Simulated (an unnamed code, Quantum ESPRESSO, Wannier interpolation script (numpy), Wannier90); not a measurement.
# TaSe2: spin Hall conductivity from Wannier functions, part 2 of 2

Wanted: a Wannier model of TaSe2 with spin–orbit coupling and its spin Hall conductivity.

unnamed code; PBE with U = 5 eV on Ta, plane waves, spinors with spin–orbit coupling; Wannier interpolation.

So far. Step 2 (The state with spin–orbit coupling): The run, held to time reversal, converged; its Fermi energy lies at 11.09 eV on this program's zero. Step 3 (Wannier functions): The run wrote the overlaps, projections and energies for the next step.

## Step 4: Sums over the zone

Level of this step: Wannier interpolation of PBE+U plane-wave DFT on spinors with spin-orbit coupling, PAW potentials; rigid bands, intrinsic parts (Wannier interpolation script (numpy)).

The spin Berry curvature peaks sharply where spin–orbit coupling splits states near the Fermi energy, so the sum is repeated on finer meshes, and a temperature smooths the occupation step.

A script picks the subspace from the projections, lowers the spread by a short descent, and takes spin and orbital operators from the orthonormalised projections. Pairs of states closer than 0.02 eV are damped in the spin and orbital sums (the key broadening serves the optics alone). Meshes are rounded to multiples of the Wannier mesh, and the results are averaged over the point group, which imposes its zeros and equalities. The tops of the windows are set anew from the energies on the Wannier mesh. 

Contents of berry.in:

```
seed = w
model = projections
fermi_energy = 11.08575
temperature = 300
threads = 4
electrons = 17
meshes = 30 30 18  65 65 39  95 95 57
reduce_mesh = true
outer_window = -4.03 22.39
frozen_window = -4.03 14.09
subspace_iterations = 15
spread_steps = 150
start = atomic
broadening = 0.1
bands_file = bands.tsv
path = 0 0 0  0.5 -0 0  0.33333333 0.33333333 0  0 0 0  0 0 0.5  0.5 -0 0.5
check_window = 1.5
```

Started as:

```
python berry.py berry.in
```

The log of the run:

```text
Wannier interpolation of Berry-phase quantities

 bands 70, functions 28, k-points 75 (5 5 3), neighbours 8
 states in the outer window: 38 to 40; frozen: 22 to 24
 subspace: Omega_I = 42.2379 A^2 after 15 iterations; least singular value of the projections 3.64e-01; spread descent 121 steps; share on the trial orbitals 0.9874
 total spread 49.4885 A^2
   n      centre (A)                     spread (A^2)
   1    0.0000    0.0000    0.0000     2.6425
   2    0.0000    0.0000    0.0000     2.6425
   3    0.0000    0.0000    0.0000     2.5926
   4    0.0000    0.0000    0.0000     2.5926
   5    0.0000    0.0000    0.0000     1.6972
   6    0.0000    0.0000    0.0000     1.6972
[...]
sums are averaged over 24 operations of the point group (12 with time reversal)
 Fermi level of the model for 17 electrons at 300 K: 11.0673 eV (-18 meV from the typed one)

 bands on the path within 1.5 eV of the Fermi level: miss against the run's own, r.m.s. 16.4 meV, largest 76 meV (830 levels)
 model ready after 12 s

 anomalous Hall conductivity at the Fermi level (S/cm)
   mesh            T = 0: yz          zx          xy    |  T: yz          zx          xy       seconds   points summed
   30   30   18          0.0         0.0         0.0  |         0.0         0.0         0.0       5.8     16200
   65   65   39          0.0         0.0         0.0  |         0.0         0.0         0.0       6.1     17325
   95   95   57          0.0         0.0         0.0  |         0.0         0.0         0.0      17.2     50250
 mesh 30 30 18: spin Hall z:xy x:yz y:zx    -300.7     -71.6     -81.3; orbital     -42.5     226.0     149.6; Nernst   0.000   0.000   0.000
 mesh 65 65 39: spin Hall z:xy x:yz y:zx    -295.5     -70.0     -80.4; orbital     -36.6     226.7     154.4; Nernst   0.000   0.000   0.000
 mesh 95 95 57: spin Hall z:xy x:yz y:zx    -295.7     -70.0     -80.5; orbital     -36.6     226.8     154.7; Nernst   0.000   0.000   0.000
 largest part removed by the averaging on the shifted mesh 30 30 18 (noise of model and mesh): ahc 0, shc 5, ohc 17

 at the Fermi level, T = 300 K: states below 17.000, density of states 1.953 /eV a cell
[...]
plasma energies xx yy zz (eV):    4.870    4.870    1.592
[...]
spin Hall conductivity ((hbar/e) S/cm); rows current, columns field
   x        15.1        0.0        0.0
             0.0      -15.1      -70.0
             0.0       80.5        0.0
   y         0.0      -15.1       70.0
           -15.1        0.0        0.0
           -80.5        0.0        0.0
   z         0.0     -295.7        0.0
           295.7        0.0        0.0
             0.0        0.0        0.0
 orbital (atom-centred) Hall conductivity ((hbar/e) S/cm); rows current, columns field
   x      -215.1        0.0        0.0
             0.0      215.1      226.8
             0.0     -154.7        0.0
   y         0.0      215.1     -226.8
           215.1        0.0        0.0
           154.7        0.0        0.0
   z         0.0      -36.6        0.0
            36.6        0.0        0.0
             0.0        0.0        0.0
[...]
done after 41 s
```

Elapsed: 41 s, on 4 threads of Arm Neoverse V2, shared host; peak memory 0.28 GiB; 2.3 min of CPU time.

The model follows the run's bands within 1.5 eV of the Fermi energy to 16 meV r.m.s. and 76 meV at worst, inside the 50 and 400 meV that were set as limits.

Wannier model against the run's bands. Electronic bands along the path, in eV, zero at the Fermi level of the self-consistent run; # counts the bands kept:

| point | #11 | #12 | #13 | #14 | #15 | #16 | #17 | #18 |
| --- | --- | --- | --- | --- | --- | --- | --- | --- |
| Γ | -0.51 | -0.51 | -0.23 | -0.23 | 0.26 | 0.26 | 0.62 | 0.62 |
| 0.53 of the way | -1.77 | -1.77 | -0.51 | -0.51 | 1.27 | 1.28 | 1.84 | 1.85 |
| M | -1.91 | -1.91 | -0.84 | -0.84 | 1.93 | 1.93 | 2.58 | 2.58 |
| 0.53 of the way | -3.08 | -3.08 | 0.36 | 0.36 | 1.82 | 1.82 | 2.40 | 2.40 |
| K | -3.48 | -3.48 | 1.09 | 1.10 | 1.66 | 1.67 | 2.25 | 2.25 |
| 0.53 of the way | -1.76 | -1.76 | 0.09 | 0.10 | 0.99 | 1.00 | 1.89 | 1.90 |
| Γ | -0.51 | -0.51 | -0.23 | -0.23 | 0.26 | 0.26 | 0.62 | 0.62 |
| 0.47 of the way | -0.30 | -0.30 | -0.28 | -0.28 | 0.25 | 0.25 | 0.90 | 0.90 |
| A | -0.32 | -0.32 | -0.25 | -0.25 | 0.25 | 0.25 | 1.10 | 1.10 |
| 0.47 of the way | -1.68 | -1.67 | -0.32 | -0.32 | 1.36 | 1.37 | 2.02 | 2.03 |
| L | -1.70 | -1.70 | -1.10 | -1.10 | 1.92 | 1.92 | 2.48 | 2.48 |

The same for DFT:

| point | #11 | #12 | #13 | #14 | #15 | #16 | #17 | #18 |
| --- | --- | --- | --- | --- | --- | --- | --- | --- |
| Γ | -0.51 | -0.51 | -0.23 | -0.23 | 0.26 | 0.26 | 0.62 | 0.62 |
| M | -1.96 | -1.96 | -0.86 | -0.86 | 2.02 | 2.02 | 2.77 | 2.77 |
| K | -3.40 | -3.40 | 1.03 | 1.03 | 1.59 | 1.59 | 2.13 | 2.13 |
| Γ | -0.51 | -0.51 | -0.23 | -0.23 | 0.26 | 0.26 | 0.62 | 0.62 |
| A | -0.33 | -0.33 | -0.25 | -0.25 | 0.25 | 0.25 | 1.10 | 1.10 |
| L | -1.74 | -1.74 | -1.10 | -1.10 | 2.05 | 2.05 | 2.76 | 2.76 |

On the meshes from coarse to fine the spin Hall component z:xy at 300 K reads -301, -296 and -296 (hbar/e) S/cm. The last step changes it by under 1 %, so at the Fermi energy the sum has settled for this model.

T = 300 K, mesh [95, 95, 57]. Spin Hall conductivity against shift of the Fermi energy, zero at the neutral filling; values in (hbar/e) S/cm:

| shift of the Fermi energy (eV) | z:xy | x:yz | y:zx |
| --- | --- | --- | --- |
| -1.50 | 57.7 | 20.6 | -6.5 |
| -1.40 | 40.9 | 11.8 | -7.1 |
| -1.30 | 29.4 | 4 | -5.8 |
| -1.20 | 18.4 | -2.9 | -4.8 |
| -1.10 | 9.2 | -7.9 | -4.5 |
| -1.00 | -3 | -17.6 | -10.2 |
| -0.90 | -19 | -30 | -18.7 |
| -0.80 | -42.6 | -40.7 | -25.5 |
| -0.65 | -118 | -51.5 | -32.5 |
| -0.55 | -188 | -50.2 | -34.1 |
| -0.45 | -260 | -51.8 | -41.1 |
| -0.35 | -288 | -54.8 | -46.7 |
| -0.25 | -262 | -59.4 | -53.7 |
| -0.15 | -263 | -63.7 | -62.2 |
| -0.05 | -275 | -68.3 | -75 |
| 0.00 | -296 | -70 | -80.5 |
| 0.05 | -328 | -70.4 | -83.7 |
| 0.15 | -420 | -66.2 | -81.4 |
| 0.25 | -475 | -59.6 | -69.7 |
| 0.35 | -461 | -53.1 | -53.1 |
| 0.45 | -398 | -55.6 | -44.9 |
| 0.55 | -308 | -64.4 | -45.1 |
| 0.65 | -212 | -73.6 | -47.1 |
| 0.80 | -87.6 | -90.1 | -67 |
| 0.90 | -26.1 | -108 | -102 |
| 1.00 | -11.8 | -117 | -124 |
| 1.10 | -24 | -121 | -137 |
| 1.20 | -68.9 | -119 | -142 |
| 1.30 | -133 | -114 | -146 |
| 1.40 | -189 | -107 | -142 |
| 1.50 | -228 | -98.5 | -129 |

The orbital current is built from atom-centred L of all projected shells; its size, and at times its sign, hang on that choice and on the model.

T = 300 K, mesh [95, 95, 57]. The orbital Hall conductivity by shift of the Fermi energy, zero at the neutral filling; values in (hbar/e) S/cm:

| shift of the Fermi energy (eV) | z:xy | x:yz | y:zx |
| --- | --- | --- | --- |
| -1.50 | 73.5 | 216 | -1501 |
| -1.35 | -162 | 142 | -1551 |
| -1.20 | -363 | 95.4 | -1564 |
| -1.05 | -458 | 77.5 | -1554 |
| -0.95 | -426 | 81.7 | -1446 |
| -0.80 | -319 | 93.1 | -1142 |
| -0.65 | -256 | 105 | -826 |
| -0.50 | -220 | 123 | -571 |
| -0.35 | -155 | 143 | -383 |
| -0.20 | -111 | 166 | -250 |
| -0.05 | -51.9 | 211 | 11.4 |
| 0.00 | -36.6 | 227 | 155 |
| 0.05 | -23.6 | 238 | 341 |
| 0.20 | -22.5 | 246 | 1130 |
| 0.35 | -273 | 232 | 1891 |
| 0.50 | -652 | 213 | 2268 |
| 0.65 | -1068 | 195 | 2410 |
| 0.80 | -1485 | 187 | 2345 |
| 0.95 | -1732 | 182 | 1742 |
| 1.05 | -1794 | 152 | 1514 |
| 1.20 | -1545 | 93.2 | 1164 |
| 1.35 | -1083 | 25.1 | 787 |
| 1.50 | -731 | -55.1 | 509 |

## Step 5: A variant

The frozen window is ended under the Fermi energy on purpose, to show what it protects.

Changes to berry.in since step 4:

```diff
@@ -6,6 +6,5 @@
 electrons = 17
-meshes = 30 30 18  65 65 39  95 95 57
+meshes = 30 30 18  65 65 39
 reduce_mesh = true
 outer_window = -4.03 22.39
-frozen_window = -4.03 14.09
 subspace_iterations = 15
@@ -14,2 +13,3 @@
 broadening = 0.1
+frozen_window = -4.03 10.59
 bands_file = bands.tsv
```

Started as:

```
python berry.py berry.in
```

The log of the run:

```text
Wannier interpolation of Berry-phase quantities

 bands 70, functions 28, k-points 75 (5 5 3), neighbours 8
 states in the outer window: 38 to 40; frozen: 14 to 18
 subspace: Omega_I = 39.7180 A^2 after 15 iterations; least singular value of the projections 3.65e-01; spread descent 150 steps; share on the trial orbitals 0.9901
 total spread 46.3003 A^2
   n      centre (A)                     spread (A^2)
   1    0.0000    0.0000    0.0000     3.5836
   2    0.0000    0.0000    0.0000     3.5836
   3    0.0000    0.0000    0.0000     1.6729
   4    0.0000    0.0000    0.0000     1.6729
   5    0.0000    0.0000    0.0000     1.5858
   6    0.0000    0.0000    0.0000     1.5858
[...]
sums are averaged over 24 operations of the point group (12 with time reversal)
 Fermi level of the model for 17 electrons at 300 K: 11.1322 eV (+46 meV from the typed one)

 bands on the path within 1.5 eV of the Fermi level: miss against the run's own, r.m.s. 62.5 meV, largest 222 meV (830 levels)
 model ready after 10 s

 anomalous Hall conductivity at the Fermi level (S/cm)
   mesh            T = 0: yz          zx          xy    |  T: yz          zx          xy       seconds   points summed
   30   30   18          0.0         0.0         0.0  |         0.0         0.0         0.0       5.6     16200
   65   65   39          0.0         0.0         0.0  |         0.0         0.0         0.0       6.1     17325
 mesh 30 30 18: spin Hall z:xy x:yz y:zx    -304.6     -55.7     -67.1; orbital     -74.7     191.9     213.7; Nernst   0.000   0.000   0.000
 mesh 65 65 39: spin Hall z:xy x:yz y:zx    -302.8     -55.7     -66.7; orbital     -73.4     192.7     212.3; Nernst   0.000   0.000   0.000
 largest part removed by the averaging on the shifted mesh 30 30 18 (noise of model and mesh): ahc 0, shc 3, ohc 10

 at the Fermi level, T = 300 K: states below 17.001, density of states 1.928 /eV a cell
[...]
plasma energies xx yy zz (eV):    4.927    4.927    1.473
[...]
spin Hall conductivity ((hbar/e) S/cm); rows current, columns field
   x        -2.3        0.0        0.0
             0.0        2.3      -55.7
             0.0       66.7        0.0
   y         0.0        2.3       55.7
             2.3        0.0        0.0
           -66.7        0.0        0.0
   z         0.0     -302.8        0.0
           302.8        0.0        0.0
             0.0        0.0        0.0
 orbital (atom-centred) Hall conductivity ((hbar/e) S/cm); rows current, columns field
   x      -214.8        0.0        0.0
             0.0      214.8      192.7
             0.0     -212.3        0.0
   y         0.0      214.8     -192.7
           214.8        0.0        0.0
           212.3        0.0        0.0
   z         0.0      -73.4        0.0
            73.4        0.0        0.0
             0.0        0.0        0.0
[...]
done after 22 s
```

It took 22 s on 4 threads; peak memory 0.28 GiB.

This step gave:

| Item | Value |
| --- | --- |
| gauge-invariant spread | 39.72 Å² |
| miss along the path near the Fermi energy, r.m.s. | 0.06254 eV |
| miss along the path near the Fermi energy, largest | 0.2223 eV |
| total spread | 46.30 Å² |

The miss along the path goes from 16 to 63 meV r.m.s. This model isn't held to the run's states at the Fermi energy, so its sums don't count.

## Step 6: A variant

One choice of the model is changed to see whether the results hang on it: another start of the spread descent.

Changes to berry.in since step 5:

```diff
@@ -9,7 +9,7 @@
 outer_window = -4.03 22.39
+frozen_window = -4.03 14.09
 subspace_iterations = 15
 spread_steps = 150
-start = atomic
 broadening = 0.1
-frozen_window = -4.03 10.59
+start = sp3
 bands_file = bands.tsv
```

Started as:

```
python berry.py berry.in
```

The log of the run:

```text
Wannier interpolation of Berry-phase quantities

 bands 70, functions 28, k-points 75 (5 5 3), neighbours 8
 states in the outer window: 38 to 40; frozen: 22 to 24
 subspace: Omega_I = 42.2379 A^2 after 15 iterations; least singular value of the projections 3.64e-01; spread descent 150 steps; share on the trial orbitals 0.9874
 total spread 48.8181 A^2
   n      centre (A)                     spread (A^2)
   1   -0.0001    0.0000    0.0000     2.2587
   2   -0.0001    0.0000    0.0000     2.2587
   3    0.0000    0.0000    0.0000     2.5916
   4    0.0000    0.0000    0.0000     2.5916
   5    0.0000    0.0000    0.0000     1.6904
   6    0.0000    0.0000    0.0000     1.6904
[...]
sums are averaged over 24 operations of the point group (12 with time reversal)
 Fermi level of the model for 17 electrons at 300 K: 11.0748 eV (-11 meV from the typed one)

 bands on the path within 1.5 eV of the Fermi level: miss against the run's own, r.m.s. 17.8 meV, largest 81 meV (831 levels)
 model ready after 10 s

 anomalous Hall conductivity at the Fermi level (S/cm)
   mesh            T = 0: yz          zx          xy    |  T: yz          zx          xy       seconds   points summed
   30   30   18          0.0         0.0         0.0  |         0.0         0.0         0.0       5.5     16200
   65   65   39          0.0         0.0         0.0  |         0.0         0.0         0.0       6.0     17325
 mesh 30 30 18: spin Hall z:xy x:yz y:zx    -314.1     -71.0     -78.6; orbital     -33.5     221.9     190.1; Nernst   0.000   0.000   0.000
 mesh 65 65 39: spin Hall z:xy x:yz y:zx    -312.8     -66.8     -74.3; orbital     -53.2     224.0     149.2; Nernst   0.000   0.000   0.000
 largest part removed by the averaging on the shifted mesh 30 30 18 (noise of model and mesh): ahc 1, shc 56, ohc 38

 at the Fermi level, T = 300 K: states below 17.000, density of states 1.975 /eV a cell
[...]
plasma energies xx yy zz (eV):    4.819    4.819    1.602
[...]
spin Hall conductivity ((hbar/e) S/cm); rows current, columns field
   x        11.9        0.0        0.0
             0.0      -11.9      -66.8
             0.0       74.3        0.0
   y         0.0      -11.9       66.8
           -11.9        0.0        0.0
           -74.3        0.0        0.0
   z         0.0     -312.8        0.0
           312.8        0.0        0.0
             0.0        0.0        0.0
 orbital (atom-centred) Hall conductivity ((hbar/e) S/cm); rows current, columns field
   x      -206.7        0.0        0.0
             0.0      206.7      224.0
             0.0     -149.2        0.0
   y         0.0      206.7     -224.0
           206.7        0.0        0.0
           149.2        0.0        0.0
   z         0.0      -53.2        0.0
            53.2        0.0        0.0
             0.0        0.0        0.0
[...]
done after 21 s
```

Wall time 22 s (4 threads); peak memory 0.29 GiB; 57 s of CPU time.

Numbers from this step:

```
gauge-invariant spread                             : 42.24 Å²
miss along the path near the Fermi energy, r.m.s.  : 0.01777 eV
miss along the path near the Fermi energy, largest : 0.08123 eV
total spread                                       : 48.82 Å²
```

On the same mesh the spin Hall value goes from -296 to -313 (hbar/e) S/cm, a change of 5.9 %.

## Step 7: By hand

The volume an atom is 23.47 Å³, and its cube root, d = 2.86 Å, serves as a length scale. One conductance quantum over that length gives (e²/h)/d = 3.874×10⁻⁵ S / 2.86×10⁻⁸ cm = 1355 S/cm. The computed -296 (ħ/e) × S/cm is -0.22 of that. For a sample with a resistivity of 50 μΩ cm (σ = 2×10⁴ S/cm, a value assumed for the example) the spin Hall angle, θ = (2e/ħ) σ_s/σ, would be 2 × -296/20000 = -3.0 %; authors who leave out the factor 2 quote half of that.

## Step 8: Results

```yaml
spin_hall_conductivity_z_xy_spin_current_field_at_300_k: -296 (hbar/e) S/cm
orbital_hall_conductivity_z_xy_at_300_k_atom_centred_l_of_all_projected_shells: -37 (hbar/e) S/cm
wannier_functions: 28, miss along the path 16 meV r.m.s. near the Fermi energy
```

In words: The spin Hall conductivity z:xy is -296 (hbar/e) S/cm. Within ±1.0 eV this spin Hall component is largest in size, about -476, with the Fermi energy shifted by 0.30 eV; away from zero shift the mesh wasn't checked. Only the intrinsic part is computed; wherever there are carriers, scattering adds side-jump and skew parts of either sign. The cell comes from a database of computed structures and need not be a phase that has been made.

[Logs and program files are shortened in this print: banners, set-up blocks, solver, clock and traceback lines can be left out without a mark of their own.]

[Logs are printed without paths, hosts, clocks, repeated set-up lines and the standing remarks that a program may print on its own settings, such as how far it seeks lower states.]

[Hosts, paths, dates, database ids (printed as entryN), source tags and the programs' standing remarks are cut or masked in the printed files.]

[Where a cell is said to come from a database of computed structures, the database is the Materials Project.]

[Lattice constants of own cells that a recipe calls measured were typed without a cited source.]

[This study's Quantum ESPRESSO runs used version 7.5.]
